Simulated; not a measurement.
# The (211) face of fcc Sr (16-atom slab): surface electronic structure, part 4 of 4

Wanted: the bands by layer, the work function or ionisation potential, and valence spectra of the (211) face of fcc Sr (16-atom slab).

DFT, PBEsol, plane-wave PAW, default files, scalar-relativistic (the session's first sound run).

So far, work function, upper face (eV): step 3 (relaxation, PBEsol) 2.52; step 4 (bands by layer, PBEsol) 2.52; step 5 (with r²SCAN, r2SCAN) 2.51; step 6 (constant-energy maps, PBEsol) 2.52.

## (7) Other settings: scf.convergence.dr2_threshold = 1e-09

This step: DFT, PBEsol, plane-wave PAW, default files, scalar-relativistic; changed: scf.convergence.dr2_threshold = 1e-09.

Some settings are changed to see whether the read-outs move.

input.yaml reads:

```yaml
crystal:
  lattice:
    - [4.3025326315, 0.0, 0.0]
    - [-8.605065263, 10.5390095488, 0.0]
    - [0.0, 0.0, 31.6305127974]
  atoms:
    - { symbol: Sr, position: [0.0355910291, 0.0177955146, 0.7807588992] }
    - { symbol: Sr, position: [0.878536709, 0.6892683545, 0.7453122565] }
    - { symbol: Sr, position: [0.7012383309, 0.3506191654, 0.7096650903] }
    - { symbol: Sr, position: [0.5370936279, 0.018546814, 0.6710720769] }
    - { symbol: Sr, position: [0.3703159267, 0.6851579633, 0.6339106934] }
    - { symbol: Sr, position: [0.2083333337, 0.3541666668, 0.598167408] }
    - { symbol: Sr, position: [0.0416666667, 0.0208333333, 0.558900445] }
    - { symbol: Sr, position: [0.8749999997, 0.6874999998, 0.519633482] }
    - { symbol: Sr, position: [0.7083333337, 0.3541666668, 0.480366518] }
    - { symbol: Sr, position: [0.5416666667, 0.0208333333, 0.441099555] }
    - { symbol: Sr, position: [0.3749999997, 0.6874999998, 0.401832592] }
    - { symbol: Sr, position: [0.2130174067, 0.3565087033, 0.3660893066] }
    - { symbol: Sr, position: [0.0462397054, 0.0231198527, 0.3289279231] }
    - { symbol: Sr, position: [0.8820950024, 0.6910475012, 0.2903349097] }
    - { symbol: Sr, position: [0.7047966244, 0.3523983122, 0.2546877435] }
    - { symbol: Sr, position: [0.5477423042, 0.0238711521, 0.2192411008] }
kpoints:
  mp_grid: { grid: [12, 12, 1] }
scf:
  occupations: { method: fermi_dirac, width: 0.05 }
  n_extra_bands: 47
  convergence: { dr2_threshold: 1.0e-09 }
hamiltonian:
  xc: pbesol
  pseudopotentials: { kind: paw }
output:
  forces: true
  write_potential: true
  volumetric_format: []
  dos:
    projected: true
    de: 0.05
    e_range: [-30, 12]
    method: { smearing: { sigma: 0.15, scheme: gaussian } }
```

Run with:

```console
$ dft run input.yaml --threads 4 --pin off --max-ram 14336MiB --backend cpu --events-out ev --progress --plain --runs-dir out
```

Numbers of over 12 decimals in the logs are rounded to 6 here.

What it wrote:

```text
[...]
Crystal: 16 atoms, lattice volume = 1434.268 Å³
Basis set: ecut = 420 eV, 27945 PW (Γ), exchange–correlation on 60×192×432 points (8 copies of the dense FFT grid, shifted against one another)
Bands: 127, of which v1, the nominal top of the filled ones, is band 80 counted from 1 (79 counted from 0)
Symmetry: 4 space group operations
[...]
k-points: 49 of 144
[...]
SCF iter   1: F=—  HF=-55873.189894 eV  |F-HF|=—  |Δ(HF+E_count)|=         —  Δρ=2.97e-3  dr2=9.36e0  ethr=1.77e-3  ⟨swp⟩=12.1  Hψ=41466  notcnv=0  defer=386
[...]
SCF iter  10: F=-55872.975535 eV  HF=-55872.975535 eV  |F-HF|=3.35e-10  |Δ(HF+E_count)|=  2.40e-10  Δρ=1.35e-7  dr2=5.43e-10  ethr=1.00e-12  ⟨swp⟩=22.5  Hψ=52526  notcnv=0
SCF 1 converged in 10 iterations: F = -55872.975535 eV  dr2 = 5.43e-10
[...]
SCF converged after 10 iterations
Free energy (F): -55872.975535 eV
[...]
Internal energy: -55872.808953 eV  (E = F + TS)
E sigma→0 (E₀):  -55872.892244 eV
Entropy (-TS):   -0.166582 eV (-10.411 meV/atom)
Fermi energy:    2.165700 eV
[...]
--- Forces (eV/Å), atoms counted from 1 ---
  atom   1  Sr     0.00000000    -0.00991236    -0.00319452
  atom   2  Sr     0.00000000    -0.00045052    -0.00574750
  atom   3  Sr     0.00000000    -0.00781246     0.01002112
  atom   4  Sr     0.00000000    -0.00423755     0.02005063
  atom   5  Sr     0.00000000     0.00354990     0.01013975
  atom   6  Sr     0.00000000    -0.00428327    -0.14604106
  atom   7  Sr     0.00000000     0.01954267    -0.10718705
  atom   8  Sr     0.00000000    -0.00186417    -0.06112499
  atom   9  Sr     0.00000000     0.00186417     0.06112499
  atom  10  Sr     0.00000000    -0.01954267     0.10718705
  atom  11  Sr     0.00000000     0.00428327     0.14604106
  atom  12  Sr     0.00000000    -0.00354990    -0.01013975
  atom  13  Sr     0.00000000     0.00423755    -0.02005063
  atom  14  Sr     0.00000000     0.00781246    -0.01002112
  atom  15  Sr     0.00000000     0.00045052     0.00574750
  atom  16  Sr     0.00000000     0.00991236     0.00319452
  max |Σ_I F_I| component: 2.52e-17 eV/Å
--- Band table (eV; the first three rows and the last of 49) ---
  k-point 0: bands = [... 76 lower, 1.2106, 1.2892, 1.4331, 1.4859, 2.2874, 2.3048, 2.4815, 2.4932, ... 43 higher]
  k-point 1: bands = [... 76 lower, 1.1651, 1.3343, 1.4304, 1.5568, 2.2861, 2.3048, 2.4754, 2.4924, ... 43 higher]
  k-point 2: bands = [... 76 lower, 1.1816, 1.3145, 1.5380, 1.6698, 2.2812, 2.3048, 2.4552, 2.4885, ... 43 higher]
  k-point 48: bands = [... 76 lower, 1.9255, 1.9255, 2.1862, 2.1862, 2.2912, 2.2912, 2.4386, 2.4386, ... 43 higher]
```

It took 3 min on 4 threads of Arm Neoverse V2, shared host; peak memory 7.4 GiB.

This step gave:

```yaml
share_of_occupied_states_in_no_projected_shell: 0.0553 of the occupied states in the window
work_function_upper_face: 2.524 eV
work_function_lower_face: 2.524 eV
```

The DOS has structure finer than the step of the table below, so its rows give means over 1 eV, whole bins alone (the curve runs from -21.1 to 2.17 eV). Peaks (eV: height): total -18.5: 180, 0.5: 43.5; Sr 4d* 0.5: 42.3; Sr 5s -0.8: 11.8; Sr 5p -1.3: 0.110; Sr 4p -18.5: 180.

* holds the states left over by the projection beside any projected weight of its own. DOS against E, zero at the Fermi level; means over each step; values in states/eV/cell:

```csv
E (eV),total,Sr 4d*,Sr 5s,Sr 5p,Sr 4p
-20,0.0189,0,4.0e-5,0,0.0189
-19,62.5,0,0.173,0,62.3
-18,33.5,0,0.0717,0,33.4
-17,0,0,0,0,0
-16,0,0,0,0,0
-15,0,0,0,0,0
-14,0,0,0,0,0
-13,0,0,0,0,0
-12,0,0,0,0,0
-11,0,0,0,0,0
-10,0,0,0,0,0
-9,0,0,0,0,0
-8,0,0,0,0,0
-7,0,0,0,0,0
-6,0,0,0,0,0
-5,0,0,0,0,0
-4,0.160,2.1e-4,0.159,5.3e-4,0
-3,3.47,0.0228,3.41,0.0361,0
-2,7.37,0.269,7.00,0.0948,0
-1,13.6,2.48,11.0,0.0829,0
0,24.9,20.5,4.32,0.0162,0
1,34.3,33.6,0.686,0.00661,0
```

Simulated valence spectra by photon energy, shown to 13 eV, since a deeper line would dwarf them at some energies; the 100 % can be that line's tail at the edge; this run's widths, added to any smearing of the DOS itself: Gaussian 0.2 eV, Lorentzian 0.05 eV plus 0.03 an eV of depth. Intensity against binding energy, zero at the Fermi level; values in % of the maximum within 13 eV:

```csv
binding energy (eV),21.2 eV,100 eV,600 eV,1486.7 eV,8047.8 eV
-1.0,0.465,1.04,1.50,2.25,1.34
-0.5,1.42,1.98,2.59,3.38,2.08
0.0,74.3,45.3,71.1,60.9,24.6
0.5,61.6,95.4,83.1,98.6,86.7
1.0,27.8,92.2,58.9,87.3,97.6
1.5,10.9,70.6,38.0,63.8,78.1
2.0,4.65,52.6,26.2,47.2,59.7
2.5,2.29,38.2,18.8,34.9,44.5
3.0,1.18,24.5,12.6,23.7,29.8
3.5,0.460,9.49,5.89,11.0,12.6
4.0,0.124,1.77,2.19,3.82,2.66
4.5,0.0783,1.14,1.97,3.39,1.92
5.0,0.0575,0.984,1.99,3.43,1.78
5.5,0.0446,0.932,2.08,3.58,1.77
6.0,0.0358,0.927,2.21,3.79,1.82
6.5,0.0295,0.951,2.36,4.06,1.91
7.0,0.0248,0.994,2.55,4.38,2.03
7.5,0.0211,1.05,2.76,4.76,2.19
8.0,0.0182,1.13,3.02,5.19,2.37
8.5,0.0159,1.23,3.31,5.70,2.59
9.0,0.0140,1.34,3.65,6.29,2.85
9.5,0.0124,1.47,4.05,6.99,3.15
10.0,0.0111,1.64,4.53,7.81,3.52
10.5,0.00996,1.83,5.10,8.79,3.95
11.0,0.00900,2.07,5.78,9.97,4.47
11.5,-,2.36,6.61,11.4,5.11
12.0,-,2.71,7.64,13.2,5.91
12.5,-,3.16,8.94,15.4,6.90
```

Spectra as before, but with a recipe of its own (widths, and in some runs the light), which changes peak heights and what is resolved: Gaussian 0.2 eV, Lorentzian 0.05 eV plus 0.03 times the binding energy, linear light, analyser at 10°, emission 0° from the normal, Fermi edge at 300 K; some photon energies differ too.

Side by side:

```csv
quantity,this run,base run,difference
"work function, upper face (eV)",2.5236,2.5235,1.0e-4
"work function, lower face (eV)",2.5236,2.5235,1.0e-4
DOS at the Fermi level (states/eV/cell),20.921,20.921,-2.0e-4
```

The work function move by 0.00 eV at most against the base run, and the converged energy is the same to the last digits.

## (8) Summary of results

| Item | Value |
| --- | --- |
| work function | 2.52 eV |

The Fermi level of the (211) face of fcc Sr (16-atom slab) lies 2.52 eV below the vacuum. Only the strongest levels a point were stored, too few to count surface states. At 21.2 eV the valence spectrum has its highest listed peak within 10.8 eV at 0.1 eV (Sr 4d*). At 1486.7 eV the valence spectrum has its highest listed peaks within 13 eV at 0.1 eV (Sr 4d*) and 0.6 eV (Sr 5s), and the deeper Sr 4p line at 18.5 eV is higher still (without the spin–orbit splitting that a measurement shows). The shell named is the one with most of the intensity, cross sections included, not always the one with most states there. With r²SCAN, the work function stays within 0.02 eV.

[Logs are printed without paths, hosts, clocks, repeated set-up lines and the standing remarks that a program may print on its own settings, such as how far it seeks lower states.]

[Hosts, paths, dates, database ids (printed as entryN), source tags and the programs' standing remarks are cut or masked in the printed files.]

[Maps of the electrostatic potential energy from the program leave out the sawtooth potential of an applied field or a dipole correction, so their vacuum need not be flat; work functions include it.]
